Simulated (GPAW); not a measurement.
# How AlP absorbs and reflects light

Wanted: where AlP starts to absorb, how strongly, and its refractive index. The cell comes from an older database entry, whose edges can differ from later determinations, mostly by under a per cent.

Calculated with GPAW 26.7.0; DFT, PBE, plane-wave PAW (GPAW data sets), scalar-relativistic, RPA, optical limit.

The database entry behind the starting cell differs from later determinations by our own check (0.1 to 0.3 % short, probably kX units), so it need not match the best structure at ambient conditions.

### 1. Set-up

The structure is cubic, space group F-43m (No. 216). The conventional cell has a = 5.451 Å, b = 5.451 Å, c = 5.451 Å, α = 90.00°, β = 90.00°, γ = 90.00°. P has 4 Al at 2.36 Å nearest. Nearest to Al lie 4 P at 2.36 Å. Farther neighbours are not listed.

As a file:

```
P Al
1.0
     0.00000    2.72550    2.72550
     2.72550    0.00000    2.72550
     2.72550    2.72550    0.00000
P Al
1 1
Direct
  0.75000 0.75000 0.75000
  0.00000 0.00000 0.00000
```

### 2. Ground state

First the ground state: is it a metal or has it a gap?

This step: DFT, PBE, plane-wave PAW (GPAW data sets), scalar-relativistic, ground state (GPAW 26.7.0).

Contents of gs.py:

```python
from ase import Atoms
from ase.dft.bandgap import bandgap
from gpaw import GPAW, PW, FermiDirac

atoms = Atoms(['P', 'Al'],
              cell=[[0.000000000000, 2.725500000000, 2.725500000000],
                    [2.725500000000, 0.000000000000, 2.725500000000],
                    [2.725500000000, 2.725500000000, 0.000000000000]],
              scaled_positions=[[0.750000000000, 0.750000000000, 0.750000000000],
                                [0.000000000000, 0.000000000000, 0.000000000000]],
              pbc=[True, True, True])
atoms.calc = GPAW(mode=PW(550), xc='PBE', kpts={'size': (8, 8, 8), 'gamma': True},
                  occupations=FermiDirac(0.05), maxiter=150, txt='gs.txt')
print('energy (eV)', atoms.get_potential_energy())
print('Fermi level (eV)', atoms.calc.get_fermi_level())
print('valence electrons', atoms.calc.get_number_of_electrons())
print('gap (eV)', bandgap(atoms.calc, output=None)[0])
print('direct gap (eV)', bandgap(atoms.calc, direct=True, output=None)[0])
atoms.calc.write('gs.gpw')
```

The run is started by

```bash
> OMP_NUM_THREADS=1 python gs.py
```

Numbers of over 12 decimals in the logs are rounded to 6 here.

The program printed:

```text
__  _  _
 | _ |_)|_||  |
 |__||  | ||/\| - 26.7.0

Versions:
  Python: 3.12.14
  ASE:    3.29.0
  Numpy:  2.5.5
  Scipy:  1.18.1
  Libxc:  7.0.0

Input parameters:
  mode=PW(ecut=550.0),
  kpts=MonkhorstPack(size=(8, 8, 8), gamma=True),
  maxiter=150,
  occupations=Occupations(name='fermi-dirac', width=0.05, fixmagmom=False),
  xc=XC(name='PBE')

Diagonalizing LCAO Hamiltonian
Converting LCAO to pw mode

                    P

       Al

Atoms  # Å, Bohr magnetons
|   | symbol |        x |        y |        z |    initial magnetic moments |
| 0 |      P | 4.088250 | 4.088250 | 4.088250 | ( 0.0000,  0.0000,  0.0000) |
| 1 |     Al | 0.000000 | 0.000000 | 0.000000 | ( 0.0000,  0.0000,  0.0000) |

Unit cell  # Å
| periodic |        x |        y |        z |  lengths |    angles |
|      yes | 0.000000 | 2.725500 | 2.725500 | 3.854439 | 60.000000 |
|      yes | 2.725500 | 0.000000 | 2.725500 | 3.854439 | 60.000000 |
|      yes | 2.725500 | 2.725500 | 0.000000 | 3.854439 | 60.000000 |

Number of symmetries: 24
Symmetry operations  # r_c * U_cc + t_c -> r_c
|    | kind |            matrix            |
|  0 |  E   |  1, 0, 0,  0, 1, 0,  0, 0, 1 |
|  1 |  σ   |  1, 0, 0,  0, 0, 1,  0, 1, 0 |
|  2 |  σ   |  1, 0,-1,  0, 1,-1,  0, 0,-1 |
|  3 |  C3  |  1, 0,-1,  0, 0,-1,  0, 1,-1 |
|  4 |  C3  |  1,-1, 0,  0,-1, 1,  0,-1, 0 |
|  5 |  σ   |  1,-1, 0,  0,-1, 0,  0,-1, 1 |
|  6 |  σ   |  0, 1, 0,  1, 0, 0,  0, 0, 1 |
|  7 |  C3  |  0, 1, 0,  0, 0, 1,  1, 0, 0 |
|  8 |  C2  |  0, 1,-1,  1, 0,-1,  0, 0,-1 |
|  9 |  S4  |  0, 1,-1,  0, 0,-1,  1, 0,-1 |
| 10 |  C3  |  0, 0, 1,  1, 0, 0,  0, 1, 0 |
| 11 |  σ   |  0, 0, 1,  0, 1, 0,  1, 0, 0 |
| 12 |  S4  |  0, 0,-1,  1, 0,-1,  0, 1,-1 |
| 13 |  C3  |  0, 0,-1,  0, 1,-1,  1, 0,-1 |
| 14 |  S4  |  0,-1, 1,  1,-1, 0,  0,-1, 0 |
| 15 |  C2  |  0,-1, 1,  0,-1, 0,  1,-1, 0 |
| 16 |  C3  |  0,-1, 0,  1,-1, 0,  0,-1, 1 |
| 17 |  S4  |  0,-1, 0,  0,-1, 1,  1,-1, 0 |
| 18 |  S4  | -1, 1, 0, -1, 0, 1, -1, 0, 0 |
| 19 |  C3  | -1, 1, 0, -1, 0, 0, -1, 0, 1 |
| 20 |  C3  | -1, 0, 1, -1, 1, 0, -1, 0, 0 |
| 21 |  S4  | -1, 0, 1, -1, 0, 0, -1, 1, 0 |
| 22 |  σ   | -1, 0, 0, -1, 1, 0, -1, 0, 1 |
| 23 |  C2  | -1, 0, 0, -1, 0, 1, -1, 1, 0 |

BZ-sampling:
  Number of BZ points: 512
  Number of IBZ points: 29

  Monkhorst-Pack size: [8, 8, 8]
  Monkhorst-Pack shift: [0.0625, 0.0625, 0.0625]

K-points  # in reciprocal-cell coordinates
|     |                                coordinates |     weight |
|   0 | (  0.00000000,   0.00000000,   0.00000000) | 0.00195312 |
|   1 | (  0.12500000,   0.12500000,   0.00000000) | 0.01171875 |
|   2 | (  0.12500000,   0.12500000,   0.12500000) | 0.01562500 |
|   3 | (  0.25000000,   0.12500000,   0.12500000) | 0.02343750 |
|   4 | (  0.25000000,   0.25000000,   0.00000000) | 0.01171875 |
|   5 | (  0.25000000,   0.25000000,   0.12500000) | 0.04687500 |
|   6 | (  0.25000000,   0.25000000,   0.25000000) | 0.01562500 |
|   7 | (  0.37500000,   0.25000000,  -0.37500000) | 0.04687500 |
|   8 | (  0.37500000,   0.25000000,   0.12500000) | 0.04687500 |
|   9 | (  0.37500000,   0.25000000,   0.25000000) | 0.04687500 |
| ... |                                            |            |
|  28 | (  0.50000000,   0.50000000,   0.50000000) | 0.00781250 |

Plane wave coefficients: 1243
Cutoff: 550.0 eV

Spin-components: 1 (collinear spins)
Bands:           8
Projectors:      10
Spin-degeneracy: 2
Datatype:        complex128

Parallelization:
  kpt:    1
  domain: 1
  band:   1

Density:
  Valence electrons: 8.0
  Components: 1
  Grid points: [21 21 21]
  Charge: 0.0  # |e|

Potential:
  Grid points: [21 21 21]

species:
  P:
    name:    Phosphorus
    id:
    Z:       15.0
    valence: 5
    core:    10
    charge:  0.0  # [|e|]
    compensation charges:
      type: gauss
      rc: 0.30  # [Å]
      lmax: 2
    cutoffs:
      filter: 1.69  # [Å]
      core: 1.81  # [Å]
    projectors
    | kind |    occ | energy [eV] | rcut [Å] |
    |   3s |  2.000 |     -13.968 |    0.953 |
    |   3p |  3.000 |      -5.506 |    0.953 |
    |    s |        |      13.244 |    0.953 |
    |    p |        |      21.705 |    0.953 |
    |    d |        |       0.000 |    0.953 |

    Using partial waves for P as LCAO basis

  Al:
    name:    Aluminium
    id:
    Z:       13.0
    valence: 3
    core:    10
    charge:  0.0  # [|e|]
    compensation charges:
      type: gauss
      rc: 0.34  # [Å]
      lmax: 2
    cutoffs:
      filter: 1.91  # [Å]
      core: 2.36  # [Å]
    projectors
    | kind |    occ | energy [eV] | rcut [Å] |
    |   3s |  2.000 |      -7.753 |    1.085 |
    |   3p |  1.000 |      -2.712 |    1.085 |
    |    s |        |      19.459 |    1.085 |
    |    p |        |      24.499 |    1.085 |
    |    d |        |       0.000 |    1.085 |

    Using partial waves for Al as LCAO basis

Reference energy: -15906.336924  # eV

eigensolver:
  PPCG
  Converge bands: occupied
  niter=2

density mixing:
  MSR1-Mixer
  Pratt-step length: 0.05
  Maximum mixing coefficient: 0.75
  Old densities: 10
  SVD Regularization: 0.005
  Good broyden scale: 1.0
  Trust region scale: 1.0
  Backstep threshold: 4.0
  History deletion threshold: 6.0
  Fourier metric: weight=20.0, sigma=0.015

occupation numbers:
  Fermi-Dirac:
    width: 0.0500  # eV

poisson solver:
  ecut: 4400.0  # eV

xc functional:
  name: PBE with 2 nearest neighbor stencil

convergence criteria:
- Maximum [total energy] change in last 3 cyles: 0.0005 eV / valence electron
- Maximum integral of absolute [dens]ity change: 0.0001 electrons / valence electron
- Maximum integral of absolute [eigenst]ate change: 4e-08 eV^2 / valence electron
maximum number of iterations: 150

SCF iterations
|iter     |      energy | eigst |  dens |
|iter:   1||  -10.566458 | -0.22 |       |
|iter:   2||  -10.520852 | -2.24 | -0.78 |
|iter:   3||  -10.323400 | -1.63 | -0.81 |
|iter:   4||  -10.325003 | -3.02 | -1.48 |
|iter:   5||  -10.325345c| -4.23 | -2.04 |
|iter:   6||  -10.325391c| -5.63 | -2.76 |
|iter:   7||  -10.325392c| -7.10 | -3.65 |
|iter:   8||  -10.325392c| -8.32c| -4.21c|

Converged in 8 steps
SCF loop duration: 5.105 s (0.638 s/step)
Energy contributions relative to reference atoms: (reference = -15906.336924)

Energy contributions:
  Kinetic:          15.287919
  Coulomb:         -13.373155
  Zero:             -0.021408
  External:          0.000000
  Xc:              -12.218748
  Entropy:          -0.000000
  Spinorbit:         0.000000
  ----------------------------
  Free energy:     -10.325392
  Extrapolated:    -10.325392

dipole moment: (-6.405846, -6.405846, -6.405846)  # |e|*Ang

Fermi level: 5.090
Eigenvalues  # (at kpt = [0.000, 0.000, 0.000])
| band index |      eig [eV] | occ [0-2] |
|          0 |        -7.239 |     2.000 |
|          1 |         4.297 |     2.000 |
|          2 |         4.297 |     2.000 |
|          3 |         4.297 |     2.000 |
|          4 |         7.640 |     0.000 |
|          5 |         8.861 |     0.000 |
|          6 |         8.861 |     0.000 |
|          7 |         8.861 |     0.000 |

Gap: 1.567 eV
Transition (v -> c):
  (s=0, k=0, n=3, [0.00, 0.00, 0.00]) -> (s=0, k=24, n=4, [0.50, 0.50, 0.00])
Direct/indirect transitions are different
Direct gap: 3.343 eV
Transition at: (s=0, k=0, n=3, [0.00, 0.00, 0.00])

--- standard output ---
energy (eV) -10.325392
Fermi level (eV) 5.090364
valence electrons 8.0
gap (eV) 1.567158
direct gap (eV) 3.343339
```

Wall time 6.5 s (1 thread of Arm Neoverse V1, shared host); peak memory 0.13 GiB.

Numbers from this step:

| Property | Result |
| --- | --- |
| energy | -10.33 eV |
| Fermi energy | 5.090 eV |
| gap on the k-mesh | 1.567 eV |
| direct gap on the mesh | 3.343 eV |
| electrons | 8 |

There is a gap, 1.57 eV on this mesh (points off the mesh can give less), so no carriers' term is needed.

### 3. Bands for the response

At the fixed density, many empty bands are solved on the mesh of the response, since the spectrum sums over them.

This step: DFT, PBE, plane-wave PAW (GPAW data sets), scalar-relativistic, bands at fixed density (GPAW 26.7.0).

Contents of nscf.py:

```python
from ase.dft.bandgap import bandgap
from gpaw import GPAW, FermiDirac

calc = GPAW('gs.gpw').fixed_density(kpts={'size': (11, 11, 11), 'gamma': True}, nbands=34, convergence={'bands': 28},
                                    occupations=FermiDirac(0.001), txt='nscf.txt')
print('gap (eV)', bandgap(calc, output=None)[0])
print('direct gap (eV)', bandgap(calc, direct=True, output=None)[0])
print('top band over the Fermi level (eV)', min(calc.get_eigenvalues(kpt=k)[27] for k in range(len(calc.get_ibz_k_points()))) - calc.get_fermi_level())
calc.write('full.gpw', mode='all')
```

The run is started by

```bash
> OMP_NUM_THREADS=1 python nscf.py
```

The program printed:

```text
Diagonalizing LCAO Hamiltonian
Converting LCAO to pw mode
convergence criteria:
- Maximum integral of absolute [eigenst]ate change: 4e-08 eV^2 / valence electron
maximum number of iterations: 150

SCF iterations
|iter     |      energy | eigst |  dens |
|iter:   1||             | +3.66 |       |
|iter:   2||             | +1.96 |       |
|iter:   3||             | +0.02 |       |
|iter:   4||             | -1.31 |       |
|iter:   5||             | -2.78 |       |
|iter:   6||             | -3.96 |       |
|iter:   7||             | -5.29 |       |
|iter:   8||             | -6.35 |       |
|iter:   9||             | -7.07 |       |
|iter:  10||             | -7.58c|       |
SCF steps: 10
  __  _  _
 | _ |_)|_||  |
 |__||  | ||/\| - 26.7.0

Versions:
  Python: 3.12.14
  ASE:    3.29.0
  Numpy:  2.5.5
  Scipy:  1.18.1
  Libxc:  7.0.0

Input parameters:
  mode=PW(ecut=550.0),
  convergence={'bands': 28},
  gpts=array([21, 21, 21]),
  kpts=MonkhorstPack(size=(11, 11, 11), gamma=True),
  maxiter=150,
  nbands=34,
  occupations=Occupations(name='fermi-dirac', width=0.001, fixmagmom=False),
  parallel={},
  xc=XC(name='PBE')

--- standard output ---
gap (eV) 1.620242
direct gap (eV) 3.343339
top band over the Fermi level (eV) 29.928151
```

Run time: 44 s. Hardware: 1 thread; peak memory 0.18 GiB.

Numbers from this step:

| Quantity | Value |
| --- | --- |
| gap on the k-mesh | 1.620 eV |

[end of part 1 of 2]

[Machine, clock and banner lines and Python warnings are left out of the logs.]

[Logs are printed without paths, hosts, clocks, repeated set-up lines and the standing remarks that a program may print on its own settings, such as how far it seeks lower states.]

[Hosts, paths, dates, database ids (printed as entryN), source tags and the programs' standing remarks are cut or masked in the printed files.]
